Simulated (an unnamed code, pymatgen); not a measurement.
**Which functional reproduces the cell of ThS?**

The experiment: a structure determination of ThS (Journal of Nuclear Materials 39 303 1971; from the Crystallography Open Database) gives coordinates of symmetry Fm-3m and, in the standard setting, a = 5.6710 Å; the temperature isn't stated. Of 1 other database entry left by a screen for date, conditions and known doubts (one for each paper, copies merged, outliers from papers on other subjects dropped), 1 agrees within 0.3 % on the edges; its volume differs by +0.6 %. The calculations give a static lattice, without the thermal and zero-point expansion that the measured cell holds, so a cell somewhat smaller than measured can be the better one. How near does each level of theory come, and at what cost?

Calculated with the unnamed code; plane-wave DFT, scalar-relativistic, without spin-orbit coupling; levels PBEsol, r2SCAN and r2SCAN+rVV10, program as each step says.

**1. Set-up**

The structure is cubic, space group Fm-3m (No. 225). The conventional cell has a = 5.671 Å, b = 5.671 Å, c = 5.671 Å, α = 90.00°, β = 90.00°, γ = 90.00°. Th has 6 S at 2.84 Å nearest. Nearest to S lie 6 Th at 2.84 Å. Farther neighbours and most contacts between anions are not listed.

**2. PBEsol, the base run**

PBEsol is the base level; it sets the cell against which the other runs are read. The cutoff is 420 eV.

The input, input.yaml:

```yaml
crystal:
  lattice:
    - [0.0, 2.8355, 2.8355]
    - [2.8355, 0.0, 2.8355]
    - [2.8355, 2.8355, 0.0]
  atoms:
    - { symbol: Th, position: [0.5, 0.5, 0.5] }
    - { symbol: S, position: [0.0, 0.0, 0.0] }
kpoints:
  mp_grid: { grid: [8, 8, 8] }
scf:
  occupations: { method: fermi_dirac, width: 0.05 }
hamiltonian:
  xc: pbesol
  pseudopotentials: { kind: paw }
relax:
  f_tol: 0.01
  max_steps: 60
  cell: { stress_tol: 0.02 }
output:
  forces: true
  stress: true
  write_density: true
  write_potential: true
  elf: true
  volumetric_format: npy
```

Command:

```bash
> dft run input.yaml --threads 2 --pin off --max-ram 4096MiB --backend cpu --events-out ev --progress --plain --runs-dir out
```

Numbers of over 12 decimals in the logs are rounded to 6 here.

Log:

```text
Engine: dft, aarch64-unknown-linux-gnu
Pseudopotentials: kind: paw
Pseudopotential: Th, paw, valence charge 12, recommended cutoff 420 eV (normal), Th.paw
Pseudopotential: S, paw, valence charge 6, recommended cutoff 420 eV (normal), S.paw
Functional definition: PBEsol
  exchange = pbesol_x
  correlation = pbesol_c
Crystal: 2 atoms, lattice volume = 45.595 Å³
Basis set: ecut = 420 eV, 893 PW (Γ), exchange–correlation on 54×54×54 points (8 copies of the dense FFT grid, shifted against one another)
Bands: 13, of which v1, the nominal top of the filled ones, is band 9 counted from 1 (8 counted from 0)
Symmetry: 48 space group operations
Space group: Fm-3m (ITA 225), of the structure as read, at distance tolerance 3.6e-5 Å
k-points: 29 of 512
Non-local potential: Th, projectors of the file, l = 0: 3, l = 1: 2, l = 2: 2, l = 3: 3
Non-local potential: S, projectors of the file, l = 0: 2, l = 1: 2, l = 2: 2
PAW form: soft (Blöchl's): semilocal exchange-correlation on the pseudo side does not see the compensation charge
PAW frozen core: Th, regenerated for the run's functional, and the local potential with it (the file was generated under x = pbe(κ = 0.804, μ = 0.219515), c = pbe(β = 0.066725))
PAW frozen core: S, regenerated for the run's functional, and the local potential with it (the file was generated under x = pbe(κ = 0.804, μ = 0.219515), c = pbe(β = 0.066725))
PAW one-centre angular grid: Th, 590 points (default); XC on 64 Gauss nodes
PAW one-centre angular grid: S, 110 points (default); XC on 64 Gauss nodes
Initial density: superposition of atomic densities (neutral atoms: chi_scale 0, normalization atom), corrected by the library's trained network
Initial wavefunctions: pseudopotential atomic-orbital guess
Functional: x = pbesol(κ = 0.804, μ = 0.123457), c = pbesol(β = 0.046)
SCF iter   1: F=—  HF=-13944.924060 eV  |F-HF|=—  |Δ(HF+E_count)|=         —  Δρ=3.40e-3  dr2=5.46e-3  ethr=1.77e-3  ⟨swp⟩=4.7  Hψ=1936  notcnv=0
preconditioner: auto → Kerker (q_TF=auto, 2.337 Å⁻¹)  [metal: Δε(μ)=0.012 eV  Ē_g=11.894 eV  σ=0.050 eV  W_gap=0.06  n_scr=14 (ndim 8)  ℏωp=22.0 eV  f_vac=0.000  D(μ)=2.14/eV (n_scr^D=14)]
SCF iter   2: F=—  HF=-13944.922557 eV  |F-HF|=—  |Δ(HF+E_count)|=   1.50e-3  Δρ=1.82e-3  dr2=1.16e-3  ethr=3.03e-5  ⟨swp⟩=2.3  Hψ=872  notcnv=0
SCF iter   3: F=—  HF=-13944.922567 eV  |F-HF|=—  |Δ(HF+E_count)|=   9.75e-6  Δρ=3.13e-4  dr2=3.43e-5  ethr=6.44e-6  ⟨swp⟩=2.1  Hψ=501  notcnv=0
SCF iter   4: F=—  HF=-13944.922552 eV  |F-HF|=—  |Δ(HF+E_count)|=   1.53e-5  Δρ=9.03e-5  dr2=2.84e-6  ethr=1.90e-7  ⟨swp⟩=2.4  Hψ=559  notcnv=0
SCF iter   5: F=—  HF=-13944.922552 eV  |F-HF|=—  |Δ(HF+E_count)|=   1.48e-7  Δρ=1.84e-5  dr2=1.24e-7  ethr=1.58e-8  ⟨swp⟩=2.6  Hψ=565  notcnv=0
SCF iter   6: F=-13944.922552 eV  HF=-13944.922552 eV  |F-HF|=8.35e-10  |Δ(HF+E_count)|=   1.17e-8  Δρ=3.07e-6  dr2=4.89e-9  ethr=5.56e-10  ⟨swp⟩=8.0  Hψ=2236  notcnv=0
SCF 1 converged in 6 iterations: F = -13944.922552 eV  dr2 = 4.89e-9
  greatest PAW one-centre occupation: 0.978 electrons in one spin orbital (limit 2), on the Th atom at site 0 (counted from 0), in its partial waves of l = 0
relax step   1: F+E_penalty+E_count = -13944.92255205 eV  Δ(F+E_penalty+E_count) = +0.000e0 eV  max|allowed force component| = 2.906e-29 eV/Å  Δτ_max = 0.0000 Å  P = -1.043 GPa  Ω = 45.595 Å³  (6 SCF iters, dr2 threshold 1.00e-7 eV, accepted)
[...]
relax step   2: F+E_penalty+E_count = -13944.91693176 eV  Δ(F+E_penalty+E_count) = +5.620e-3 eV  max|allowed force component| = 1.249e-30 eV/Å  Δτ_max = 0.0000 Å  P = +2.638 GPa  Ω = 44.359 Å³  energy of the carried Pulay correction = +1.783e-4 eV  (5 SCF iters, dr2 threshold 2.00e-7 eV, rejected (line search))
[...]
relax step   3: F+E_penalty+E_count = -13944.92381367 eV  Δ(F+E_penalty+E_count) = -1.262e-3 eV  max|allowed force component| = 2.498e-30 eV/Å  Δτ_max = 0.0000 Å  P = -0.035 GPa  Ω = 45.238 Å³  energy of the carried Pulay correction = +5.103e-5 eV  (8 SCF iters, accepted)
[...]
relax step   4: F+E_penalty+E_count = -13944.92381678 eV  Δ(F+E_penalty+E_count) = -3.106e-6 eV  max|allowed force component| = 2.136e-31 eV/Å  Δτ_max = 0.0000 Å  P = -0.000 GPa  Ω = 45.226 Å³  energy of the carried Pulay correction = +5.277e-5 eV  (3 SCF iters, dr2 threshold 3.15e-9 eV, accepted)
[...]
relax step   5: F+E_penalty+E_count = -13944.92377176 eV  Δ(F+E_penalty+E_count) = +4.502e-5 eV  max|allowed force component| = 4.667e-30 eV/Å  Δτ_max = 0.0000 Å  P = +0.001 GPa  Ω = 45.226 Å³  stress off target by 5.04e-4 GPa  SCF on the basis re-selected at this cell (its energy is not comparable with the rows above)  (5 SCF iters)
basis re-selected at this cell: Δ(F+E_penalty+E_count) = +4.502e-5 eV, ΔP = +0.001 GPa vs the last step (what re-selecting the basis moved, of the pressure what is left beyond the Pulay correction that the steps carried, after the strain that the cell walked since its last selection, with what the two solves' SCF thresholds leave and, on support functions, any second-order correction that the steps lacked; it is no m [...]
SCF converged after 5 iterations
Free energy (F): -13944.923772 eV
Harris-Foulkes:  -13944.923772 eV  (|F-HF|=1.09e-11)
Internal energy: -13944.907766 eV  (E = F + TS)
E sigma→0 (E₀):  -13944.915769 eV
Entropy (-TS):   -0.016005 eV (-8.003 meV/atom)
Fermi energy:    15.212957 eV
--- Per-component energies (eV) ---
  E_band       = 26.062342
  E_kinetic    = 338.162631
  E_local      = -378.219047  (includes V_loc(G=0)·N_el)
  E_nonlocal   = 189.736476
  E_hartree    = 99.347992
  E_xc         = -484.597711
  E_vxc        = -268.613504  (∫ρ·V_xc dr)
  E_paw        = -12459.168204  (= ΣΔE_a)
  E_vpaw       = -53.700191  (= ΣTr[D̂ρ^β])
  E_aug_tail   = 0.000001  (compensation charges beyond the density's cutoff)
  E_ewald      = -1250.369183
  E_core_change = 0.199278  (= ΣΔE_core)
  E_smearing   = -0.016005  (= −TS)
  E_closure    = -0.000000  (closes the sum)
  Σ components = -13944.923772   (vs F -13944.923772, Δ=0.00e0)
--- Forces (eV/Å), atoms counted from 1 ---
  atom   1  Th     0.00000000    -0.00000000     0.00000000
  atom   2  S      0.00000000    -0.00000000    -0.00000000
  max |Σ_I F_I| component: 9.60e-30 eV/Å
--- Stress (GPa, compression-positive) ---
        0.000504      -0.000000      -0.000000
       -0.000000       0.000504      -0.000000
       -0.000000      -0.000000       0.000504
  P = ⅓ Tr σ = 0.0005 GPa (0.005 kbar)
--- Band table (eV; the first three rows and the last of 29) ---
  k-point 0: bands = [... 5 lower, 11.1008, 11.1008, 11.1008, 14.6504, 14.6504, 14.6504, 15.9011, 15.9011]
  k-point 1: bands = [... 5 lower, 10.5056, 10.7691, 10.7691, 14.4580, 14.8787, 14.8787, 16.3169, 16.3169]
  k-point 2: bands = [... 5 lower, 9.4046, 10.1459, 10.1459, 14.5509, 15.4636, 15.4636, 16.9477, 16.9477]
  k-point 28: bands = [... 5 lower, 9.4155, 11.1672, 11.1672, 14.7941, 14.7941, 17.0573, 17.0573, 17.1694]
--- Relaxed structure (4 steps of the walk, 3 accepted, 1 SCFs on fresh bases) ---
  F+E_penalty+E_count = -13944.92377176 eV   max|allowed force component| = 4.667e-30 eV/Å   (the final SCF, on the basis selected at the relaxed cell)
  cell:  # Å, volume = 45.2258 Å³
    - [0, 2.827822, 2.827822]
    - [2.827822, 0, 2.827822]
    - [2.827822, 2.827822, 0]
  atoms:
    - { symbol: Th, position: [0.5, 0.5, 0.5] }
    - { symbol: S, position: [0, 0, 0] }
```

Elapsed: 5.9 s, on 2 threads of Arm Neoverse N1, shared host; peak memory 0.34 GiB.

The PAW files were generated with PBE; the program regenerates their frozen core and local potential for this functional.

Step by step:

```csv
step,energy less that of the first step (eV),largest force component (eV/Å),pressure (GPa),volume (Å³)
1,0.0000,0.0000,-1.04,45.60
2,0.0056,0.0000,2.64,44.36
3,-0.0013,0.0000,-0.04,45.24
4,-0.0013,0.0000,0.00,45.23
5*,-0.0012,0.0000,0.00,45.23
```

Relaxation steps marked * repeat the geometry before them on a plane-wave basis chosen anew for their cell, so energy and pressure can jump there. Relaxation step 2 was tried and not accepted.

Forces are held to the 48 operations that the run works with; a distortion that breaks them can't arise in this run.

```csv
"conventional cell, symmetrised",before,after,change
a (Å),5.671,5.656,-0.3 %
b (Å),5.671,5.656,-0.3 %
c (Å),5.671,5.656,-0.3 %
volume (Å³/atom),22.80,22.61,-0.8 %
```

The relaxed structure:

```xyz
2
Lattice="0.0000 2.8278 2.8278 2.8278 0.0000 2.8278 2.8278 2.8278 0.0000" Properties=species:S:1:pos:R:3 pbc="T T T"
Th    2.8278    2.8278    2.8278
S     0.0000    0.0000    0.0000
```

Conventional cell: a = 5.6556 Å (-0.27 %); volume 22.613 Å³ an atom.

PBEsol: volume error -0.8 %.

Valence density in the ac plane of the conventional cell at fractional y = 0.000, with atoms of Th and S within 0.2 Å of it. It is the smooth field of the valence electrons, not physical close to the nuclei.

Ten even steps from '0' (0.1 e/Å³) to '9' (1.5 e/Å³), each cell a mean:
```
3652159659821365
6531038999510246
3210013564100023
1100000111000001
3200001221000012
8730013554200158
8972125666411499
4883136316521695
5982136536521596
9951024665310389
6410002332100135
1100000111000001
2100001232000012
5420015887300135
6641149989721256
1652169548831363
```
Columns run along a (5.7 Å), rows up along c (5.7 Å), edges of the conventional cell, whose origin can differ from the input's. Atoms in or near the plane, at fractional coordinates: Th at (0.50, 0.00), Th at (0.00, 0.50), S at (0.00, 0.00), S at (0.50, 0.50).

Electrostatic potential energy in the ac plane of the conventional cell at fractional y = 0.000, with atoms of Th and S within 0.2 Å of it. With pseudopotentials it is smooth inside the atoms' cores, unlike the true potential.

Values in eV, 16 rows by 16 columns, each cell a mean:
```
-19 -23  -2  11   7 -12 -50 -74 -76 -65 -30   1  10   7 -16 -23
-19  -8   8  13  10  -1 -26 -50 -55 -39 -11   6  13  12   0 -16
  5  10  14  15  13   8  -1 -12 -15  -7   4  11  15  15  12   7
 10  11  14  15  15  13  10   7   6   9  12  14  15  15  13  10
 -1   3   9  13  15  15  13  11  10  12  14  15  14  11   6   1
-34 -21  -2   9  14  14   8  -2  -5   3  12  14  12   4 -11 -30
-69 -54 -21   3  11  10  -8 -23 -24 -18   3  12   9  -7 -39 -65
-76 -69 -34  -1  10   5 -19 -19 -14 -24  -5  10   6 -15 -55 -76
-76 -65 -30   1  10   7 -16 -23 -19 -23  -2  11   7 -12 -50 -74
-55 -39 -11   6  13  12   0 -16 -19  -8   8  13  10  -1 -26 -50
-15  -7   4  11  15  15  12   7   5  10  14  15  13   8  -1 -12
  6   9  12  14  15  15  13  10  10  11  14  15  15  13  10   7
 10  12  14  15  14  11   6   1  -1   3   9  13  15  15  13  11
 -5   3  12  14  12   4 -11 -30 -34 -21  -2   9  14  14   8  -2
-24 -18   3  12   9  -7 -39 -65 -69 -54 -21   3  11  10  -8 -23
-14 -24  -5  10   6 -15 -55 -76 -76 -69 -34  -1  10   5 -19 -19
```
Columns run along a (5.7 Å; values clipped at the 3rd and 97th percentile), rows up along c (5.7 Å), edges of the conventional cell, whose origin can differ from the input's. Atoms in or near the plane, at fractional coordinates: Th at (0.50, 0.00), Th at (0.00, 0.50), S at (0.00, 0.00), S at (0.50, 0.50).

**3. r2SCAN**

One rung up, r2SCAN tells covalent, metallic and weak bonds apart. The cutoff is 500 eV.

input.yaml: that of step 2 with these lines changed.

```diff
@@ -13,3 +13,3 @@
 hamiltonian:
-  xc: pbesol
+  xc: r2scan
   pseudopotentials: { kind: paw }
@@ -22,5 +22 @@
   stress: true
-  write_density: true
-  write_potential: true
-  elf: true
-  volumetric_format: npy
```

Log:

```text
[...]
Crystal: 2 atoms, lattice volume = 45.595 Å³
Basis set: ecut = 500 eV, 1139 PW (Γ), exchange–correlation on 120×120×120 points (64 copies of the dense FFT grid, shifted against one another)
Bands: 13, of which v1, the nominal top of the filled ones, is band 9 counted from 1 (8 counted from 0)
Symmetry: 48 space group operations
[...]
k-points: 29 of 512
[...]
-0.017934      -0.000000      -0.000000
       -0.000000      -0.017934      -0.000000
       -0.000000      -0.000000      -0.017934
  P = ⅓ Tr σ = -0.0179 GPa (-0.179 kbar)
--- Relaxed structure (4 steps of the walk, 3 accepted, 1 SCFs on fresh bases) ---
[...]
cell:  # Å, volume = 46.9123 Å³
    - [0, 2.862544, 2.862544]
    - [2.862544, 0, 2.862544]
    - [2.862544, 2.862544, 0]
  atoms:
    - { symbol: Th, position: [0.5, 0.5, 0.5] }
    - { symbol: S, position: [0, 0, 0] }
[key lines of the parts left out:]
SCF converged after 6 iterations
Free energy (F): -14154.440673 eV
Fermi energy:    15.018378 eV
```

Run time: 14 s. Hardware: 2 threads; peak memory 0.46 GiB.

The PAW files were generated with PBE; the program regenerates their frozen core for this functional.

Conventional cell: a = 5.7251 Å (+0.95 %); volume 23.456 Å³ an atom.

r2SCAN: volume error +2.9 %, against -0.8 % for PBEsol; the edges move by 1.23 % at most.

**4. PBEsol, fixed cell**

Holding the measured cell shows how hard the functional pushes on it.

input.yaml: that of step 3 with these lines changed.

```diff
@@ -13,3 +13,3 @@
 hamiltonian:
-  xc: r2scan
+  xc: pbesol
   pseudopotentials: { kind: paw }
@@ -18,3 +18,2 @@
   max_steps: 60
-  cell: { stress_tol: 0.02 }
 output:
```

Log:

```text
[...]
-1.043081       0.000000       0.000000
        0.000000      -1.043081      -0.000000
        0.000000       0.000000      -1.043081
  P = ⅓ Tr σ = -1.0431 GPa (-10.431 kbar)
--- Relaxed structure (1 steps of the walk, 1 accepted, 0 SCFs on fresh bases) ---
  F+E_penalty+E_count = -13944.92255205 eV   max|allowed force component| = 1.998e-29 eV/Å
  atoms:
    - { symbol: Th, position: [0.500000, 0.500000, 0.500000] }
    - { symbol: S, position: [0.0, 0.0, 0.0] }
[key lines of the parts left out:]
SCF converged after 6 iterations
Free energy (F): -13944.922552 eV
Fermi energy:    15.084666 eV
```

Wall time 1.4 s (2 threads); peak memory 0.33 GiB; 2.4 s of CPU time.

Fixed cell: the pressure is -1.0 GPa, so this level wants a smaller cell.

**5. r2SCAN+rVV10**

Semilocal functionals miss long-range dispersion, so an attractive term is added, which should shrink the cell. rVV10 is a nonlocal functional of the density, not a sum over atom pairs. The cutoff is 500 eV.

input.yaml: that of step 4 with these lines changed.

```diff
@@ -13,4 +13,5 @@
 hamiltonian:
-  xc: pbesol
+  xc: r2scan
   pseudopotentials: { kind: paw }
+  dispersion: rvv10
 relax:
@@ -18,2 +19,3 @@
   max_steps: 60
+  cell: { stress_tol: 0.02 }
 output:
```

Log:

```text
[...]
Crystal: 2 atoms, lattice volume = 45.595 Å³
Basis set: ecut = 500 eV, 1139 PW (Γ), exchange–correlation on 144×144×144 points (64 copies of the dense FFT grid, shifted against one another)
Bands: 13, of which v1, the nominal top of the filled ones, is band 9 counted from 1 (8 counted from 0)
Symmetry: 48 space group operations
[...]
k-points: 29 of 512
[...]
-0.004528      -0.000000      -0.000000
       -0.000000      -0.004528      -0.000000
       -0.000000      -0.000000      -0.004528
  P = ⅓ Tr σ = -0.0045 GPa (-0.045 kbar)
--- Relaxed structure (4 steps of the walk, 3 accepted, 1 SCFs on fresh bases) ---
[...]
cell:  # Å, volume = 46.4643 Å³
    - [0, 2.853402, 2.853402]
    - [2.853402, 0, 2.853402]
    - [2.853402, 2.853402, 0]
  atoms:
    - { symbol: Th, position: [0.5, 0.5, 0.5] }
    - { symbol: S, position: [0, 0, 0] }
[key lines of the parts left out:]
SCF converged after 6 iterations
Free energy (F): -14150.477987 eV
Fermi energy:    15.139757 eV
```

Run time: 25 s. Hardware: 2 threads; peak memory 0.56 GiB; 49 s of CPU time.

Conventional cell: a = 5.7068 Å (+0.63 %); volume 23.232 Å³ an atom.

r2SCAN+rVV10: volume error +1.9 %, against +2.9 % for r2SCAN; the edges move by 0.32 % at most.

**6. Side by side**

```csv
run,Δa (%),ΔV (%),wall time
PBEsol,-0.27,-0.8,5.9 s
r2SCAN,+0.95,+2.9,14 s
r2SCAN+rVV10,+0.63,+1.9,25 s
```

The unnamed code times are on 2 threads of Arm Neoverse N1, shared host.

**7. What came out**

* measured volume: 22.798 Å³ an atom
* range over the levels shown, base settings: -0.8 to +2.9 %
* a, PBEsol: 5.6556 Å (measured 5.6710 Å)

In words: Among the levels shown here at base settings, nearest the measured volume is PBEsol (-0.8 %) and furthest r2SCAN (+2.9 %). Thermal and zero-point motion add to the measured volume, from a few tenths of a percent in stiff or open networks to a few percent in soft salts, soft metals and crystals of the lightest elements, and a static lattice lacks it, so the fair target lies somewhat below the measured value, by an amount that wasn't calculated. The other entries differ from the reference by up to 0.6 % in volume. The order among levels that lie close together is therefore not settled, and convergence was looked at for the base level at most. Dispersion changes the volume by -1.0 points in r2SCAN+rVV10. No denser mesh or higher cutoff was run at the base level, so convergence in that isn't shown. No run shown here has spin-orbit coupling, which can matter for elements this heavy. Among the unnamed-code levels shown, wall times run from 5.9 s (PBEsol) to 25 s (r2SCAN+rVV10); they depend on the number of relaxation steps and on a shared host as well as on the functional. The series held 1 more run that this account leaves out. A further level at base settings is among them, so «nearest», «furthest» and the ranges hold for the levels shown alone.

[Logs are printed without paths, hosts, clocks, repeated set-up lines and the standing remarks that a program may print on its own settings, such as how far it seeks lower states.]

[Hosts, paths, dates, database ids (printed as entryN), source tags and the programs' standing remarks are cut or masked in the printed files.]

[Quantum ESPRESSO's closing line is left out.]
